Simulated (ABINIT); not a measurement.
Na2H6Pt (Fm-3m), treated twice.

The structure is cubic, space group Fm-3m (No. 225). Conventional cell: a = 7.259 Å, b = 7.259 Å, c = 7.259 Å, α = 90.00°, β = 90.00°, γ = 90.00°. Na has 12 H at 2.57 Å nearest. Nearest to H lie 1 Pt at 1.64 Å and 4 H at 2.32 Å and 4 Na at 2.57 Å. Nearest to Pt lie 6 H at 1.64 Å. Farther neighbours are not listed.

```xyz
9
Lattice="0.0000 3.6293 3.6293 3.6293 0.0000 3.6293 3.6293 3.6293 0.0000" Properties=species:S:1:pos:R:3 pbc="T T T"
Na    5.4440    5.4440    5.4440
Na    1.8147    1.8147    1.8147
H     3.6293    3.6293    5.6216
H     3.6293    1.6371    3.6293
H     1.6371    3.6293    3.6293
H     3.6293    3.6293    1.6371
H     3.6293    5.6216    3.6293
H     5.6216    3.6293    3.6293
Pt    0.0000    0.0000    0.0000
```

The cell and positions are those that the Materials Project relaxed with its own functionals (PBE, PBE+U or r2SCAN), kept fixed. Spin-orbit coupling is left out unless a run names it.

The first (ABINIT, G0W0 on LDA, norm-conserving files, 2×2×2 mesh, 60 bands, screening to 87.1 eV, Godby-Needs plasmon pole) moved the gap on the mesh from 3.34 eV to 5.46 eV.

What gap does the second give (ABINIT, QSGW on LDA, norm-conserving files, 2×2×2 mesh, 60 bands, screening to 87.1 eV, Godby-Needs plasmon pole, carried to self-consistency)?

6.15 eV, that is +0.68 eV from the first. Updating levels and orbitals weakens the screening, and without vertex terms the gap overshoots.

A denser mesh or path gives a starting gap of 3.28 eV: the GW mesh misses a band edge, so its gaps are not the fundamental one.

The 2×2×2 mesh is coarse for this cell, which bears on the long-range parts of exchange and screening.

Measured cost of this study's runs, whether or not they are used above (ABINIT, LDA, Na2H6Pt, 9 atoms, cutoff 38 Ha), all on 4 MPI ranks of AMD EPYC 7571, shared host:

| run | k-mesh | bands | screening cutoff | frequencies | runs | wall time |
| --- | --- | --- | --- | --- | --- | --- |
| SCF | 6×6×6 | – | – | – | 1 | 2.6 min |
| states at fixed density | 2×2×2 | 66 | – | – | 1 | 41 s |
| screening | 2×2×2 | 60 | 3.2 Ha | plasmon pole | 1 | 21 s |
| G0W0 self-energy | 2×2×2 | 60 | 3.2 Ha | plasmon pole | 1 | 18 s |
| QSGW self-energy, one cycle | 2×2×2 | 60 | 3.2 Ha | plasmon pole | 5 | 44 to 69 s each |
| screening, one cycle | 2×2×2 | 60 | 3.2 Ha | plasmon pole | 8 | 12 to 19 s each |

Each time is that of one step. Some steps read the files of earlier runs, which need not all be listed here.

[Paths, hosts, dates, memory and timing lines, banners, echoed tables and standing remarks are left out of the program output.]

[Logs are printed without paths, hosts, clocks, repeated set-up lines and the standing remarks that a program may print on its own settings, such as how far it seeks lower states.]

[Runs of the session that timed out or met a known fault of the program may be left out.]

[Hosts, paths, dates, database ids (printed as entryN), source tags and the programs' standing remarks are cut or masked in the printed files.]

[G0W0 gaps are taken among the corrected bands and points alone; a level outside them can change the order at an edge.]

[Where the unnamed code stands beside ABINIT at settings called matched, ABINIT's density can come from a denser mesh and the files from another edition; pairs whose starting gaps differed by over 0.03 eV were left out, so agreement reads better than it is.]
